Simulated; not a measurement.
# 7Li NMR of paramagnetic Li2MnP2O7

Aim: the shifts that the unpaired electrons of Mn give to the NMR lines of 7Li, 31P and 17O in Li2MnP2O7 at 340 K.

Method: DFT, PBEsol+U, plane-wave PAW, default files (PAW set soft_2), collinear spin, scalar-relativistic.

## Step 1: Set-up

The cell holds 24 atoms: 2 Mn, 4 P, 14 O and 4 Li. Its edges and angles: a = 5.126 Å, b = 5.157 Å, c = 13.344 Å, α = 80.1°, β = 90.0°, γ = 60.2°.

The cell is a computed entry of the Materials Project; it need not be the form that is stable at ambient conditions. The atoms were relaxed beforehand at this level of theory at fixed cell, with all moments parallel.

## Step 2: Saturated spin state

With all Mn moments parallel, the spin density at each nucleus is that of the fully magnetised paramagnet. A Hubbard U holds the open shell closer to the ion than the plain functional does, which changes how much spin reaches the ligands.

Input file input.yaml:

```yaml
crystal:
  lattice:
    - [5.1260797624, 0.0, 0.0]
    - [2.5595811905, 4.4774162464, 0.0]
    - [0.0082781561, 2.6459105752, 13.0788870924]
  atoms:
    - { symbol: Mn, position: [0.0, 0.5, 0.0], spin: 5.0 }
    - { symbol: Mn, position: [0.5, 0.5, 0.5], spin: 5.0 }
    - { symbol: P, position: [0.2934483068, 0.9153010952, 0.8713557221] }
    - { symbol: P, position: [0.2084556362, 0.0846490986, 0.6287339566] }
    - { symbol: P, position: [0.7915443638, 0.9153509014, 0.3712660434] }
    - { symbol: P, position: [0.7065516932, 0.0846989048, 0.1286442779] }
    - { symbol: O, position: [0.905690868, 0.1190535284, 0.5951562812] }
    - { symbol: O, position: [0.0252017359, 0.8805928531, 0.9050992203] }
    - { symbol: O, position: [0.9747982641, 0.1194071469, 0.0949007797] }
    - { symbol: O, position: [0.094309132, 0.8809464716, 0.4048437188] }
    - { symbol: O, position: [0.211594782, 0.3832083912, 0.5987706242] }
    - { symbol: O, position: [0.594916506, 0.6169528125, 0.901084547] }
    - { symbol: O, position: [0.405083494, 0.3830471875, 0.098915453] }
    - { symbol: O, position: [0.788405218, 0.6167916088, 0.4012293758] }
    - { symbol: O, position: [0.7050929586, 0.8170531232, 0.0943687442] }
    - { symbol: O, position: [0.5225808077, 0.1829735948, 0.4055088804] }
    - { symbol: O, position: [0.4774191923, 0.8170264052, 0.5944911196] }
    - { symbol: O, position: [0.2949070414, 0.1829468768, 0.9056312558] }
    - { symbol: O, position: [0.2460044693, 1.0003488723, 0.7500506299] }
    - { symbol: O, position: [0.7539955307, -0.0003488723, 0.2499493701] }
    - { symbol: Li, position: [0.3633145268, 0.7679303359, 0.1031459879] }
    - { symbol: Li, position: [0.1316017985, 0.2323794247, 0.3968268967] }
    - { symbol: Li, position: [0.8683982015, 0.7676205753, 0.6031731033] }
    - { symbol: Li, position: [0.6366854732, 0.2320696641, 0.8968540121] }
magnetization:
  spin_polarized: true
kpoints:
  mp_grid: { grid: [5, 5, 2] }
scf:
  lower_state_search: "off"
  occupations: { method: fermi_dirac, width: 0.02 }
hamiltonian:
  xc: pbesol
  hubbard: [{ species: Mn, l: d, u_eff: 3.9 }]
output:
  efg:
    contact_densities: true
    quadrupole_moments_barn: { Mn: 0.33, O: -0.02558, Li: -0.0401 }
  forces: false
  write_density: true
  write_potential: true
  elf: true
  volumetric_format: npy
```

Launch:

```bash
$ dft run input.yaml --threads 8 --pin off --max-ram 16384MiB --backend cpu --events-out ev --progress --plain --runs-dir out
```

Numbers of over 12 decimals in the logs are rounded to 6 here.

The log of the run:

```text
[a pick of lines, long numbers rounded; other set-up, energy and force rows are left out]
Functional definition: PBEsol
Crystal: 24 atoms, lattice volume = 300.181 Å³
Basis set: ecut = 420 eV, 5869 PW (Γ)
Symmetry: 2 space group operations
Magnetic group: BNS 2.4 (UNI 4), of the structure as read, at distance tolerance 6.7e-5 Å
k-points: 26 of 50
Functional: x = pbesol(κ = 0.804, μ = 0.123457), c = pbesol(β = 0.046)
SCF iter   1: F=—  HF=-19412.199211 eV  |F-HF|=—  |Δ(HF+E_count)|=         —  Δρ=3.04e-1 (↑1.00e-1 ↓3.04e-1)  dr2=6.55e2  dr2_m=3.76e1  M=2.000 μB ∫|m|=2.467 μB  β_m=0.30  ethr=3.10e-3  ⟨swp⟩=7.1  Hψ=24716  notcnv=0  defer=161
preconditioner: auto → Kerker (q_TF=auto, 2.419 Å⁻¹)  [metal: Δε(μ)=0.001 eV  Ē_g=15.457 eV  σ=0.020 eV  W_gap=0.01  n_scr=58 (ndim 8)  ℏωp=23.7 eV  f_vac=0.109  D(μ)=8.45/eV (n_scr^D=52)]
SCF iter   2: F=—  HF=-19387.480447 eV  |F-HF|=—  |Δ(HF+E_count)|=    2.47e1  Δρ=6.63e-2 (↑6.63e-2 ↓6.00e-2)  dr2=3.44e1  dr2_m=1.54e-1  M=10.000 μB ∫|m|=10.001 μB  β_m=0.30  ethr=3.10e-3  ⟨swp⟩=6.3  Hψ=16969  notcnv=0  defer=1208
preconditioner: auto → Resta (q_TF=auto, 2.419 Å⁻¹)  ε∞=3.1  [insulator: Δε(μ)=3.529 eV  Ē_g=16.186 eV  σ=0.020 eV  W_gap=1.00  n_scr=58 (ndim 8)  ℏωp=23.7 eV  f_vac=0.098  D(μ)=0.00/eV (n_scr^D=0)  ε∞_Penn≈3.1]
SCF iter   3: F=—  HF=-19379.017068 eV  |F-HF|=—  |Δ(HF+E_count)|=    8.46e0  Δρ=3.43e-2 (↑3.27e-2 ↓3.43e-2)  dr2=1.00e1  dr2_m=7.52e-2  M=10.000 μB ∫|m|=10.003 μB  β_m=0.30  ethr=3.10e-3  ⟨swp⟩=5.3  Hψ=11234  notcnv=0  defer=1021
SCF iter   4: F=—  HF=-19377.136669 eV  |F-HF|=—  |Δ(HF+E_count)|=    1.88e0  Δρ=2.02e-2 (↑1.66e-2 ↓2.02e-2)  dr2=3.10e0  dr2_m=1.05e-1  M=10.000 μB ∫|m|=10.004 μB  β_m=0.45  ethr=3.10e-3  ⟨swp⟩=2.6  Hψ=10381  notcnv=0  defer=1050
SCF iter   5: F=—  HF=-19377.020321 eV  |F-HF|=—  |Δ(HF+E_count)|=   1.16e-1  Δρ=7.88e-3 (↑6.63e-3 ↓7.88e-3)  dr2=5.21e-1  dr2_m=3.15e-2  M=10.000 μB ∫|m|=10.009 μB  β_m=0.67  ethr=2.13e-3  ⟨swp⟩=3.9  Hψ=9050  notcnv=0  defer=1050
SCF iter   6: F=—  HF=-19377.123337 eV  |F-HF|=—  |Δ(HF+E_count)|=   1.03e-1  Δρ=1.29e-3 (↑1.29e-3 ↓1.12e-3)  dr2=2.72e-2  dr2_m=1.56e-4  M=10.000 μB ∫|m|=10.015 μB  β_m=0.82  ethr=3.57e-4  ⟨swp⟩=4.9  Hψ=8821  notcnv=0  defer=1054
SCF iter   7: F=—  HF=-19377.148239 eV  |F-HF|=—  |Δ(HF+E_count)|=   2.49e-2  Δρ=8.55e-4 (↑8.55e-4 ↓8.53e-4)  dr2=9.06e-3  dr2_m=1.24e-5  M=10.000 μB ∫|m|=10.015 μB  β_m=0.80  ethr=1.87e-5  ⟨swp⟩=4.7  Hψ=9855  notcnv=0  defer=1054
SCF iter   8: F=—  HF=-19377.152240 eV  |F-HF|=—  |Δ(HF+E_count)|=   4.00e-3  Δρ=4.33e-4 (↑4.30e-4 ↓4.33e-4)  dr2=2.32e-3  dr2_m=1.69e-6  M=10.000 μB ∫|m|=10.015 μB  β_m=0.83  ethr=6.21e-6  ⟨swp⟩=3.6  Hψ=8321  notcnv=0  defer=1055
SCF iter   9: F=—  HF=-19377.154712 eV  |F-HF|=—  |Δ(HF+E_count)|=   2.47e-3  Δρ=1.40e-4 (↑1.40e-4 ↓1.34e-4)  dr2=2.75e-4  dr2_m=2.94e-6  M=10.000 μB ∫|m|=10.015 μB  β_m=0.86  ethr=1.59e-6  ⟨swp⟩=3.6  Hψ=7658  notcnv=0  defer=1057
SCF iter  10: F=—  HF=-19377.155296 eV  |F-HF|=—  |Δ(HF+E_count)|=   5.84e-4  Δρ=3.23e-5 (↑3.23e-5 ↓3.09e-5)  dr2=1.76e-5  dr2_m=1.11e-7  M=10.000 μB ∫|m|=10.015 μB  β_m=0.87  ethr=1.89e-7  ⟨swp⟩=3.1  Hψ=7718  notcnv=0  defer=1055
SCF iter  11: F=—  HF=-19377.155194 eV  |F-HF|=—  |Δ(HF+E_count)|=   1.02e-4  Δρ=2.17e-5 (↑2.17e-5 ↓1.48e-5)  dr2=2.96e-6  dr2_m=1.06e-7  M=10.000 μB ∫|m|=10.015 μB  β_m=0.80  ethr=1.20e-8  ⟨swp⟩=2.9  Hψ=8982  notcnv=0  defer=1054
SCF iter  12: F=—  HF=-19377.155198 eV  |F-HF|=—  |Δ(HF+E_count)|=   3.51e-6  Δρ=5.32e-6 (↑5.32e-6 ↓5.05e-6)  dr2=2.99e-7  dr2_m=3.46e-9  M=10.000 μB ∫|m|=10.015 μB  β_m=0.84  ethr=2.03e-9  ⟨swp⟩=2.7  Hψ=8206  notcnv=0  defer=1054
SCF iter  13: F=—  HF=-19377.155199 eV  |F-HF|=—  |Δ(HF+E_count)|=   8.24e-7  Δρ=4.00e-6 (↑3.89e-6 ↓4.00e-6)  dr2=1.41e-7  dr2_m=3.64e-11  M=10.000 μB ∫|m|=10.015 μB  β_m=0.70  ethr=6.85e-11  ⟨swp⟩=17.3  Hψ=31034  notcnv=0
SCF iter  14: F=-19377.155199 eV  HF=-19377.155199 eV  |F-HF|=9.07e-9  |Δ(HF+E_count)|=   5.40e-8  Δρ=6.02e-7 (↑5.88e-7 ↓6.02e-7)  dr2=2.82e-9  dr2_m=5.24e-11  M=10.000 μB ∫|m|=10.015 μB  ethr=6.85e-11  ⟨swp⟩=3.5  Hψ=12613  notcnv=0
SCF 1 converged in 14 iterations: F = -19377.155199 eV  dr2 = 2.82e-9
SCF converged after 14 iterations
Magnetization: 10.0000 μB (78.0000 up, 68.0000 down)
Absolute magnetization: 10.0152 μB (∫|ρ↑−ρ↓|, with the PAW one-centre terms)
Per-site moments (μB) at R_I (Å): [(4.281966, 0.903647), (4.282225, 0.903698), (0.00465982, 0.631179), (0.0046491, 0.631143), (0.0046491, 0.631143), (0.00465982, 0.631179), (0.013929, 0.631143), (0.013962, 0.631179), (0.013962, 0.631179), (0.013929, 0.631143), (0.014013, 0.631450), (0.014027, 0.631422), (0.014027, 0.631422), (0.014013, 0.631450), (0.013986, 0.631356), (0.013967, 0.631355), (0.013967, 0.631355), (0.013986, 0.631356), (0.00485312, 0.654987), (0.00485312, 0.654987), (0.000419211, 0.780206), (0.000417423, 0.780305), (0.000417423, 0.780305), (0.000419211, 0.780206)]
Free energy (F): -19377.155199 eV
Fermi energy:    5.887488 eV
--- PAW observables at the nuclei: V_zz in 10²¹ V/m², potentials from the cell's mean, atoms counted from 1 ---
  atom   1  Mn V_zz =    +0.565358   η = 0.8650   by run symmetry: allowed   C_q = +4.5112 MHz
[...]
atom   6  P  V_zz =    +5.553322   η = 0.0128   by run symmetry: allowed
            electrostatic potential = -1487.464659 V   contact ρ = 15949.442994 e/Å³   contact ρ_s (e/Å³): all electrons +0.318316, valence +0.312077
  atom   7  O  V_zz =    +8.850930   η = 0.2958   by run symmetry: allowed   C_q = -5.4745 MHz
            electrostatic potential = -618.919395 V   contact ρ = 2142.385223 e/Å³   contact ρ_s (e/Å³): all electrons +0.384266, valence +0.401410
  atom   8  O  V_zz =    +8.852128   η = 0.2984   by run symmetry: allowed   C_q = -5.4752 MHz
            electrostatic potential = -618.918212 V   contact ρ = 2142.379074 e/Å³   contact ρ_s (e/Å³): all electrons +0.384485, valence +0.401699
  atom   9  O  V_zz =    +8.852128   η = 0.2984   by run symmetry: allowed   C_q = -5.4752 MHz
            electrostatic potential = -618.918212 V   contact ρ = 2142.379074 e/Å³   contact ρ_s (e/Å³): all electrons +0.384485, valence +0.401699
  atom  10  O  V_zz =    +8.850930   η = 0.2958   by run symmetry: allowed   C_q = -5.4745 MHz
            electrostatic potential = -618.919395 V   contact ρ = 2142.385223 e/Å³   contact ρ_s (e/Å³): all electrons +0.384266, valence +0.401410
  atom  11  O  V_zz =    +8.930547   η = 0.2742   by run symmetry: allowed   C_q = -5.5237 MHz
            electrostatic potential = -618.887502 V   contact ρ = 2142.359058 e/Å³   contact ρ_s (e/Å³): all electrons +0.384990, valence +0.402319
  atom  12  O  V_zz =    +8.933787   η = 0.2714   by run symmetry: allowed   C_q = -5.5257 MHz
            electrostatic potential = -618.887737 V   contact ρ = 2142.364091 e/Å³   contact ρ_s (e/Å³): all electrons +0.386096, valence +0.403407
  atom  13  O  V_zz =    +8.933787   η = 0.2714   by run symmetry: allowed   C_q = -5.5257 MHz
            electrostatic potential = -618.887737 V   contact ρ = 2142.364091 e/Å³   contact ρ_s (e/Å³): all electrons +0.386096, valence +0.403407
  atom  14  O  V_zz =    +8.930547   η = 0.2742   by run symmetry: allowed   C_q = -5.5237 MHz
            electrostatic potential = -618.887502 V   contact ρ = 2142.359058 e/Å³   contact ρ_s (e/Å³): all electrons +0.384990, valence +0.402319
  atom  15  O  V_zz =    +8.970714   η = 0.3097   by run symmetry: allowed   C_q = -5.5486 MHz
            electrostatic potential = -618.916339 V   contact ρ = 2142.293156 e/Å³   contact ρ_s (e/Å³): all electrons +0.380996, valence +0.398445
  atom  16  O  V_zz =    +8.973398   η = 0.3092   by run symmetry: allowed   C_q = -5.5502 MHz
            electrostatic potential = -618.914832 V   contact ρ = 2142.290553 e/Å³   contact ρ_s (e/Å³): all electrons +0.380257, valence +0.397692
  atom  17  O  V_zz =    +8.973398   η = 0.3092   by run symmetry: allowed   C_q = -5.5502 MHz
            electrostatic potential = -618.914832 V   contact ρ = 2142.290553 e/Å³   contact ρ_s (e/Å³): all electrons +0.380257, valence +0.397692
  atom  18  O  V_zz =    +8.970714   η = 0.3097   by run symmetry: allowed   C_q = -5.5486 MHz
            electrostatic potential = -618.916339 V   contact ρ = 2142.293156 e/Å³   contact ρ_s (e/Å³): all electrons +0.380996, valence +0.398445
  atom  19  O  V_zz =   +15.400492   η = 0.0066   by run symmetry: allowed   C_q = -9.5255 MHz
            electrostatic potential = -617.653947 V   contact ρ = 2139.101894 e/Å³   contact ρ_s (e/Å³): all electrons +0.127931, valence +0.133812
  atom  20  O  V_zz =   +15.400492   η = 0.0066   by run symmetry: allowed   C_q = -9.5255 MHz
            electrostatic potential = -617.653947 V   contact ρ = 2139.101894 e/Å³   contact ρ_s (e/Å³): all electrons +0.127931, valence +0.133812
  atom  21  Li V_zz =    +0.345384   η = 0.0409   by run symmetry: allowed   C_q = -0.3349 MHz
            electrostatic potential = -167.198594 V   contact ρ = 93.072554 e/Å³   contact ρ_s (e/Å³): all electrons +0.001582, valence +0.001588
  atom  22  Li V_zz =    +0.345438   η = 0.0385   by run symmetry: allowed   C_q = -0.3349 MHz
            electrostatic potential = -167.199118 V   contact ρ = 93.072608 e/Å³   contact ρ_s (e/Å³): all electrons +0.001560, valence +0.001567
  atom  23  Li V_zz =    +0.345438   η = 0.0385   by run symmetry: allowed   C_q = -0.3349 MHz
            electrostatic potential = -167.199118 V   contact ρ = 93.072608 e/Å³   contact ρ_s (e/Å³): all electrons +0.001560, valence +0.001567
  atom  24  Li V_zz =    +0.345384   η = 0.0409   by run symmetry: allowed   C_q = -0.3349 MHz
            electrostatic potential = -167.198594 V   contact ρ = 93.072554 e/Å³   contact ρ_s (e/Å³): all electrons +0.001582, valence +0.001588
--- Band table (eV; the first three rows and the last of 52) ---
  k-point 0 ↑: bands = ["-75.7134", "-75.7091", "-44.6088", "-44.6047", "-44.5937", "-44.5892", "-44.5816", "-44.5775", "-38.9635", "-38.9631", "-38.9629", "-38.9625", "-17.8278", "-17.7589", "-16.6917", "-16.4742", "-15.3130", "-15.1227", "-14.4243", "-14.4185", "-14.3976", "-14.3924", "-14.3378", "-14.3199", "-14.3108", "-14.2941", "-7.3336", "-7.0797", "-3.9391", "-3.6131", "-2.9986", "-2.9682", "-2.6586", "-2.654 [...]
  k-point 1 ↑: bands = ["-75.7134", "-75.7091", "-44.6088", "-44.6047", "-44.5937", "-44.5892", "-44.5816", "-44.5775", "-38.9635", "-38.9631", "-38.9629", "-38.9625", "-17.7953", "-17.7952", "-16.5873", "-16.5868", "-15.2122", "-15.2118", "-14.4167", "-14.4163", "-14.4037", "-14.4020", "-14.3246", "-14.3238", "-14.3049", "-14.3035", "-7.2119", "-7.2115", "-3.7712", "-3.7712", "-2.9819", "-2.9814", "-2.5895", "-2.588 [...]
  k-point 2 ↑: bands = ["-75.7134", "-75.7091", "-44.6088", "-44.6047", "-44.5937", "-44.5892", "-44.5816", "-44.5775", "-38.9635", "-38.9630", "-38.9630", "-38.9626", "-17.8110", "-17.7604", "-16.6471", "-16.4848", "-15.2794", "-15.1357", "-14.4294", "-14.4236", "-14.4193", "-14.3999", "-14.3718", "-14.3671", "-14.3253", "-14.3054", "-7.2813", "-7.1081", "-3.8230", "-3.7122", "-3.0470", "-2.9923", "-2.5557", "-2.549 [...]
  k-point 25 ↓: bands = ["-70.6675", "-70.6633", "-39.6531", "-39.6492", "-39.6350", "-39.6306", "-39.6184", "-39.6145", "-38.9625", "-38.9623", "-38.9620", "-38.9618", "-17.7476", "-17.7384", "-16.4929", "-16.4634", "-15.1567", "-15.1311", "-14.4981", "-14.4902", "-14.3685", "-14.3582", "-14.3483", "-14.3262", "-14.3170", "-14.2971", "-7.1271", "-7.1019", "-3.4673", "-3.4205", "-2.7932", "-2.7078", "-2.3583", "-2.32 [...]
Occupation matrices written to <dir>
```

Elapsed: 42 s, on 8 threads of Arm Neoverse V1, shared host; peak memory 2.5 GiB; 4.5 min of CPU time.

The cell holds 10.00 μB on 2 Mn, so S = 2.50. The contact field is B = (2μ₀/3) μB ρ_s, 7.769 T for 1 e/Å³, and A_iso = γB/(2πS) sums over all ions. The valence part leaves out the polarisation of the shells that the files keep in the core (H has none; for Li and Na most or all inner electrons count as valence):

```tsv
site	atom	atoms in cell	links to Mn	field (T)	valence part (T)	A_iso (MHz)
Li(1)	21	2	3 Mn through links of 104 to 106° (3)	0.0123	0.0123	0.0813
Li(2)	22	2	3 Mn through links of 104 to 106° (3)	0.0121	0.0122	0.0802
P	3	4	3 Mn through links of 131° (3)	2.47	2.42	17.1
O(1)	7	4	bonded to 1 Mn at 2.21 Å	2.99	3.12	-6.90
O(2)	11	4	bonded to 1 Mn at 2.21 Å	2.99	3.13	-6.91
O(3)	15	4	bonded to 1 Mn at 2.19 Å	2.96	3.10	-6.84
O(4)	19	2	no Mn within 3.2 Å	0.994	1.04	-2.30
```

Spin density in the ac plane at fractional y = 0.085, with atoms of P and O within 0.2 Å of it.

Ten even steps from '_' (-0.01 × 1e-2 e/Å³) to '@' (2.09 × 1e-2 e/Å³), each cell a mean:
```
____________________________
______..==--..______________
..........::..____________..
..::....::::..____________..
____________________________
____....____________________
____....____________________
____________________________
..::____::::____________::::
......__....__________::@@##
..______________....____--==
__________________....______
____________________________
____________..--==::________
____________..::............
______________..::..........
____________________________
__________________....______
__________________....______
____________________________
--..__________..::..__..::::
@@==__________......__....==
==..__....______________..--
______..____________________
```
Columns run along a (5.1 Å), rows up along c (13.3 Å). Atoms in or near the plane, at fractional coordinates: P at (0.21, 0.63), P at (0.71, 0.13), O at (0.91, 0.60), O at (0.97, 0.09).

[end of part 1 of 2]

[Logs are printed without paths, hosts, clocks, repeated set-up lines and the standing remarks that a program may print on its own settings, such as how far it seeks lower states.]

[Hosts, paths, dates, database ids (printed as entryN), source tags and the programs' standing remarks are cut or masked in the printed files.]
